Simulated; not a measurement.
**SnO2: band edges, effective masses and transport**

Wanted: the gap, valleys, effective masses and constant-relaxation-time transport of SnO2.

Method: DFT PBEsol, scalar-relativistic, plane waves, PAW; PAW set soft_1.

This is a report of a sequence of runs, with most program output left out.

## Step 1: The structure

Symmetry: R-3m, No. 166, trigonal system. Conventional cell: a = 3.234 Å, b = 3.234 Å, c = 14.402 Å, α = 90.00°, β = 90.00°, γ = 120.00°. Nearest to Sn lie 6 O at 2.13 Å. Nearest to O lie 3 Sn at 2.13 Å. Farther neighbours and most contacts between anions are not listed.

## Step 2: A first look on a coarse mesh

A cheap first run: it tells metal from semiconductor and sets the mesh and the occupations of what follows.

Contents of input.yaml:

```yaml
crystal:
  lattice:
    - [1.6170930752, 0.9336291223, 4.800592584]
    - [-1.6170930752, 0.9336291223, 4.800592584]
    - [0.0, -1.8672582446, 4.800592584]
  atoms:
    - { symbol: Sn, position: [0.5, 0.5, 0.5] }
    - { symbol: O, position: [0.23717, 0.23717, 0.23717] }
    - { symbol: O, position: [0.76283, 0.76283, 0.76283] }
kpoints:
  mp_grid: { grid: [6, 6, 6] }
hamiltonian:
  xc: pbesol
  pseudopotentials: { kind: paw, paw: { folder: soft_1 }, xc_functional: pbe }
scf:
  occupations: { method: gaussian, width: 0.1 }
output:
  forces: true
  stress: true
  eigenvalues: true
basis:
  ecutwfc: 600.0
```

Run with:

```sh
> dft run input.yaml --threads 8 --pin off --max-ram 16384MiB --backend cpu --events-out ev --progress --plain --runs-dir out
```

Elapsed: 0.95 s, on 8 threads of Arm Neoverse V2, shared host; peak memory 0.36 GiB.

Numbers from this step:

```
free energy                         : -7071.0914 eV
pressure                            : -5.218 GPa
energy per atom                     : -2357.0305 eV
volume per atom                     : 14.50 Å³/atom
VBM k                               : 0, 0.1667, -0.1667
CBM k                               : 0, 0, 0
gap on the ground-state mesh        : 1.864 eV
direct gap on the ground-state mesh : 1.980 eV
```

Force by atom:

```csv
atom,x (eV/Å),y (eV/Å),z (eV/Å),size
Sn1,0.000,0.000,0.000,0.000
O2,0.000,0.000,-0.404,0.404
O3,0.000,0.000,0.404,0.404
```

The cell starts stretched (-5.2 GPa), and the mesh shows a gap of 1.86 eV.

## Step 3: Relaxation

Band edges move by tens of meV for each per cent of volume, so cell and ions are relaxed before anything is read from the bands.

input.yaml, the sections that differ from step 2:

```yaml
kpoints:
  mp_grid: { grid: [9, 9, 9] }
scf:
  occupations: { method: gaussian, width: 0.02 }
relax:
  adjacent_minimum: "off"
  f_tol: 0.005
  max_steps: 80
  cell: { stress_tol: 0.05 }
# crystal, hamiltonian, output, basis: as in step 2
```

The job ended after 6.2 s (8 threads; peak memory 0.47 GiB; 42 s of CPU time).

Step by step:

```csv
step,energy less that of the first step (eV),largest force component (eV/Å),pressure (GPa),volume (Å³)
1,0.0000,0.4035,-5.22,43.49
2,-0.0265,0.0894,-0.29,41.69
3,-0.0295,0.0610,0.21,41.29
4,-0.0323,0.0872,0.50,40.39
5,-0.0337,0.0451,0.64,38.80
6,-0.0345,0.0008,0.03,39.28
7,-0.0345,0.0008,0.00,39.38
8*,-0.0342,0.0007,0.00,39.38
```

Relaxation steps marked * repeat the geometry before them on a plane-wave basis chosen anew for their cell, so energy and pressure can jump there.

The run keeps the 12 symmetry operations that it works with, so distortions that break them were not tested.

```csv
"conventional cell, symmetrised",before,after,change
a (Å),3.234,3.211,-0.7 %
b (Å),3.234,3.211,-0.7 %
c (Å),14.402,13.232,-8.1 %
volume (Å³/atom),14.50,13.13,-9.4 %
```

The atoms that moved most (Å, as changes of fractional coordinates times the final cell):

```csv
atom,dx,dy,dz,length
O2,0.000,0.000,0.056,0.056
O3,0.000,0.000,-0.056,0.056
```

Final coordinates:

```cif
data_structure
_symmetry_space_group_name_H-M 'P 1'
_symmetry_Int_Tables_number 1
_cell_length_a 4.7843
_cell_length_b 4.7843
_cell_length_c 4.7843
_cell_angle_alpha 39.214
_cell_angle_beta 39.214
_cell_angle_gamma 39.214
_cell_volume 39.38
loop_
_atom_site_label
_atom_site_type_symbol
_atom_site_fract_x
_atom_site_fract_y
_atom_site_fract_z
_atom_site_occupancy
Sn1 Sn 0.50000 0.50000 0.50000 1
O2 O 0.24143 0.24143 0.24143 1
O3 O 0.75857 0.75857 0.75857 1
```

This step gave:

```yaml
free_energy: -7071.1262 eV
pressure: 0.001213 GPa
energy_per_atom: -2357.0421 eV
volume_per_atom: 13.13 Å³/atom
vbm_k: 0, 0.1111, -0.1111
gap_on_the_ground_state_mesh: 1.809 eV
direct_gap_on_the_ground_state_mesh: 1.823 eV
```

The relaxation ends with a largest force component of 7.0e-4 eV/Å and a pressure of 0.00 GPa.

## Step 4: Relaxing the structure

This relaxation starts from the cell in which the run before ended, with a plane-wave basis chosen for that cell.

input.yaml, the sections that differ from step 3:

```yaml
crystal:
  lattice:
    - [1.6054585806, 0.9269119437, 4.4105208028]
    - [-1.6054585806, 0.9269119437, 4.4105208028]
    - [0.0, -1.8538238874, 4.4105208028]
  atoms:
    - { symbol: Sn, position: [0.5, 0.5, 0.5] }
    - { symbol: O, position: [0.2414313632, 0.2414313632, 0.2414313632] }
    - { symbol: O, position: [0.7585686368, 0.7585686368, 0.7585686368] }
# kpoints, hamiltonian, scf, output, basis, relax: as in step 3
```

Wall time 1.6 s (8 threads); peak memory 0.45 GiB.

Little changed from the start: no atom moved by 0.005 Å and no cell edge by 0.1 %.

This step gave:

| Quantity | Value |
| --- | --- |
| pressure | 0.001220 GPa |

## Step 5: Tight relaxation

The runs that follow take small differences, which need a base closer to rest than an ordinary relaxation gives.

input.yaml, as its differences from that of step 4:

```diff
@@ -15,3 +15,3 @@
 scf:
-  occupations: { method: gaussian, width: 0.02 }
+  occupations: { method: fixed }
 output:
@@ -24,4 +24,4 @@
   adjacent_minimum: "off"
-  f_tol: 0.005
-  max_steps: 80
-  cell: { stress_tol: 0.05 }
+  f_tol: 0.001
+  max_steps: 60
+  cell: { stress_tol: 0.01 }
```

Run time: 1.7 s. Hardware: 8 threads; peak memory 0.44 GiB; 11 s of CPU time.

Little changed from the start: no atom moved by 0.005 Å and no cell edge by 0.1 %.

This step gave:

```yaml
pressure: 0.001212 GPa
```

## Step 6: Bands over the whole zone

Transport needs the bands over the whole zone. They are solved at fixed density on 12×12×12 points, with empty bands.

input.yaml, the sections that differ from step 5:

```yaml
kpoints:
  mp_grid: { grid: [9, 9, 9] }
  band_path:
    path:
      - [[0.0, 0.0, 0.0], [0.5, 0.5, 0.5], [0.80388871, 0.19611129, 0.5]]
      - [[0.5, -0.19611129, 0.19611129], [0.5, 0.0, 0.0], [0.0, 0.0, 0.0], [0.34805564, -0.34805564, 0.0]]
      - [[0.65194436, 0.0, 0.34805564], [0.5, 0.0, 0.5], [0.0, 0.0, 0.0]]
    npoints: 8
scf:
  occupations: { method: gaussian, width: 0.01 }
  n_extra_bands: 9
output:
  eigenvalues: true
  boltztrap: { nscf_kmesh: [12, 12, 12] }
checkpoint:
  read: start.run
  write: ck
  compress: false
  write_wavefunctions: false
  write_every: 100000
# crystal, hamiltonian, basis: as in step 5
# relax: removed
```

The job ended after 2 s (8 threads; peak memory 0.42 GiB; 13 s of CPU time).

The electronic bands at the labelled points (eV, zero at the Fermi level of the run; v1 is the highest filled band, c1 the lowest empty one):

```csv
point,v4,v3,v2,v1,c1,c2
Γ,-2.32,-1.98,-1.98,-0.92,0.91,4.66
halfway,-2.40,-1.91,-1.91,-1.87,1.89,4.79
T,-2.47,-2.47,-1.86,-1.86,2.65,4.85
halfway,-3.27,-2.36,-1.57,-1.44,4.04,6.49
H2,-4.56,-3.56,-1.32,-1.24,5.24,8.42
jump to H0,-4.56,-3.56,-1.32,-1.24,5.24,8.42
halfway,-4.58,-3.48,-1.55,-1.45,5.09,8.19
L,-4.08,-2.67,-1.79,-1.68,4.62,6.97
halfway,-3.35,-3.02,-1.71,-1.11,3.47,6.40
Γ,-2.32,-1.98,-1.98,-0.92,0.91,4.66
halfway,-4.08,-2.50,-2.23,-0.93,3.99,7.16
S0,-4.84,-3.62,-1.33,-1.26,5.27,8.41
jump to S2,-4.84,-3.62,-1.33,-1.26,5.27,8.41
halfway,-4.62,-2.52,-1.46,-0.98,4.66,6.77
F,-4.29,-2.03,-1.39,-0.90,4.16,5.92
halfway,-3.48,-2.52,-1.56,-0.94,3.43,5.85
Γ,-2.32,-1.98,-1.98,-0.92,0.91,4.66
```

On this path the gap is indirect, 1.80 eV, with the valence top between Γ and S0 and the conduction bottom at Γ. The least direct gap is 1.82 eV.

## Step 7: Search between mesh points

An extremum need not lie on a mesh point. Small steps around each candidate give slope and curvature, and a Newton step moves towards the true extremum.

input.yaml, the sections that differ from step 6:

```yaml
kpoints:
  mp_grid: { grid: [9, 9, 9] }
output:
  eigenvalues: true
  eigenstates:
    kpoints:
      - [0.0, 0.083333333, -0.083333333]
      - [0.024581767, 0.058751566, -0.083333333]
      - [0.01419229, 0.097525623, -0.111717913]
      - [0.067531107, 0.15086444, -0.015802227]
      - [0.027417399, 0.075986864, -0.103404262]
      - [0.00734647, 0.055915935, -0.063262405]
      - [0.065133638, 0.113703103, -0.03558163]
      - [-0.030369769, 0.018199696, -0.131085037]
      - [0.057787168, 0.141120501, -0.055652559]
      - [-0.037716239, 0.045617094, -0.151155966]
      - [-0.024581767, 0.1079151, -0.083333333]
      - [-0.01419229, 0.069141044, -0.054948754]
      - [-0.067531107, 0.015802227, -0.15086444]
      - [-0.027417399, 0.090679803, -0.063262405]
      - [-0.00734647, 0.110750732, -0.103404262]
      - [-0.065133638, 0.052963564, -0.131085037]
      - [0.030369769, 0.148466971, -0.03558163]
      - [-0.057787168, 0.025546165, -0.111014108]
      - [0.037716239, 0.121049572, -0.015510701]
# crystal, hamiltonian, scf, basis, checkpoint: as in step 6
```

Wall time 0.93 s (8 threads); peak memory 0.42 GiB.

## Step 8: Search between mesh points

input.yaml, the sections that differ from step 7:

```yaml
output:
  eigenvalues: true
  eigenstates:
    kpoints:
      - [0.0, 0.074469654, -0.074469654]
      - [0.008193922, 0.066275731, -0.074469654]
      - [0.004730763, 0.079200417, -0.08393118]
      - [0.022510369, 0.096980023, -0.051959285]
      - [0.009139133, 0.07202083, -0.081159963]
      - [0.002448823, 0.065330521, -0.067779344]
      - [0.021711213, 0.08459291, -0.058552419]
      - [-0.010123256, 0.052758441, -0.090386888]
      - [0.019262389, 0.093732043, -0.065242729]
      - [-0.01257208, 0.061897574, -0.097077198]
      - [-0.008193922, 0.082663576, -0.074469654]
      - [-0.004730763, 0.06973889, -0.065008127]
      - [-0.022510369, 0.051959285, -0.096980023]
      - [-0.009139133, 0.076918477, -0.067779344]
      - [-0.002448823, 0.083608786, -0.081159963]
      - [-0.021711213, 0.064346397, -0.090386888]
      - [0.010123256, 0.096180866, -0.058552419]
      - [-0.019262389, 0.055207264, -0.083696579]
      - [0.01257208, 0.087041733, -0.05186211]
# crystal, kpoints, hamiltonian, scf, basis, checkpoint: as in step 7
```

Run time: 0.94 s. Hardware: 8 threads; peak memory 0.43 GiB.

## Step 9: Curvature at the band edges

Central differences along 13 directions give the curvature at each extremum. Two step lengths are used, which the caption names.

input.yaml, the sections that differ from step 8:

```yaml
output:
  eigenvalues: true
  eigenstates:
    kpoints:
      - [0.0, 0.0, 0.0]
      - [0.002044133, -0.002044133, 0.0]
      - [0.001180181, 0.001180181, -0.002360362]
      - [0.005615649, 0.005615649, 0.005615649]
      - [0.002279935, -0.000610907, -0.001669028]
      - [0.000610907, -0.002279935, 0.001669028]
      - [0.005416284, 0.002525443, 0.003970864]
      - [-0.002525443, -0.005416284, -0.003970864]
      [... 151 more points cut here ...]
# crystal, kpoints, hamiltonian, scf, basis, checkpoint: as in step 8
```

Wall time 1.6 s (8 threads); peak memory 0.42 GiB; 11 s of CPU time.

This step gave:

| Item | Value |
| --- | --- |
| gap | 1.798 eV |
| least direct gap at the extrema | 1.823 eV |

Principal masses from central differences at 0.008 and 0.03 1/Å; none where several bands meet, where no mass tensor could be fitted or where the gap at the point is too small for a parabola. Band extrema:

```csv
band,point,k1,k2,k3,valleys in the zone,degeneracy,E - E_VBM (eV),direct gap there (eV),m1 (m_e),m2 (m_e),m3 (m_e),DOS mass of one valley (m_e),conductivity mass (m_e),non-parabolicity (1/eV)
conduction,Γ,0,0,0,1,1,1.798,1.823,0.246,0.246,0.285,0.258,0.257,-
valence,Γ-S_0 0.20,0,0.0713,-0.0713,6,1,0,2.732,-,-,-,-,-,-
valence,F,0,-0.5,-0.5,3,1,-0.0098,5.063,0.712,9.32,54.9,7.14,1.96,-
```

Cartesian directions of the cell. Directional masses, by row:

```csv
band,point,branch from the edge,offset from the edge (eV),m along 100 (m_e),m along 010 (m_e),m along 001 (m_e),m along 110 (m_e),m along 101 (m_e),m along 011 (m_e),m along 111 (m_e)
conduction,Γ,1,0,0.246,0.246,0.285,0.246,0.264,0.264,0.257
valence,Γ-S_0 0.20,1,0,12.9,7.41,0.726,17.8,1.88,1.55,3.45
valence,F,1,0,3.54,5.99,0.923,3.07,0.84,1.09,0.899
```

The band alignment (eV, zero at the valence-band maximum):

```csv
,energy (eV)
conduction Γ,1.80
valence Γ-S_0 0.20,0.00
valence F,-0.01
```

The refined gap is 1.798 eV, 11 meV under the value on the ground-state mesh, which misses an extremum.

(Continued in part 2 of 2.)

[Launcher and loader lines and one remark on files are left out of these logs.]

[Logs are printed without paths, hosts, clocks, repeated set-up lines and the standing remarks that a program may print on its own settings, such as how far it seeks lower states.]

[Hosts, paths, dates, database ids (printed as entryN), source tags and the programs' standing remarks are cut or masked in the printed files.]
